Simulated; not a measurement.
Computed results, one entry a study.

### Lattice dynamics of NbAgO3 (Pm-3m)

It takes space group Pm-3m (No. 221, cubic). Conventional cell: a = 3.950 Å, b = 3.950 Å, c = 3.950 Å, α = 90.00°, β = 90.00°, γ = 90.00°. Nb has 6 O at 1.98 Å nearest. Nearest to Ag lie 12 O at 2.79 Å. Nearest to O lie 2 Nb at 1.98 Å. Farther neighbours and most contacts between anions are not listed.

```xyz
5
Lattice="3.9503 0.0000 0.0000 0.0000 3.9503 0.0000 0.0000 0.0000 3.9503" Properties=species:S:1:pos:R:3 pbc="T T T"
Nb    0.0000    0.0000    0.0000
Ag    1.9751    1.9751    1.9751
O     1.9751    0.0000    0.0000
O     0.0000    1.9751    0.0000
O     0.0000    0.0000    1.9751
```

```
method                                                  : DFT PBEsol, scalar-relativistic, plane waves, PAW; PAW set soft_1
program                                                 : unnamed code
settings of one run                                     : cutoff 420 eV, 8×8×8 k-mesh, 4×4×4 q-mesh, fixed occupations, PAW set soft 1
cost                                                    : 2 runs, 15 min in all on 4 threads of Arm Neoverse V2, shared host (the runs of this entry)
notes                                                   : The program’s warnings: vibrations at or below zero. The PAW files were made for PBE and serve the other functionals too. With the macroscopic field of the longitudinal modes the top of the zone-centre spectrum lies at 787 cm⁻¹, against 499 cm⁻¹ without it. These are harmonic frequencies at zero temperature: anharmonic shifts, linewidths and thermal expansion are left out.
space group (within 0.01 Å)                             : Pm-3m
volume per atom                                         : 12.3 Å³
gap on the k-mesh                                       : 1.40 eV
highest optical mode at the zone centre (no LO-TO term) : 499 cm⁻¹
top of the zone-centre spectrum with the field          : 787 cm⁻¹
lowest optical zone-centre mode                         : -179 cm⁻¹
mean high-frequency dielectric constant                 : 7.91
largest Born charge (third of the trace)                : 9.80 e
lowest mode on the q mesh (acoustic modes at Γ apart)   : -179 cm⁻¹
highest frequency on the path or at a solved wavevector : 924 cm⁻¹
imaginary modes on the 4×4×4 q mesh                     : yes
```

Modes are clearly imaginary (beyond 10i cm⁻¹) at 10 of the 10 irreducible wavevectors, most at Γ (179.2i cm⁻¹), so this structure is not a minimum of the energy. Without the field, the optical modes at Γ span -179 to 499 cm⁻¹ (negative means imaginary).

[Logs are printed without paths, hosts, clocks, repeated set-up lines and the standing remarks that a program may print on its own settings, such as how far it seeks lower states.]

[Hosts, paths, dates, database ids (printed as entryN), source tags and the programs' standing remarks are cut or masked in the printed files.]
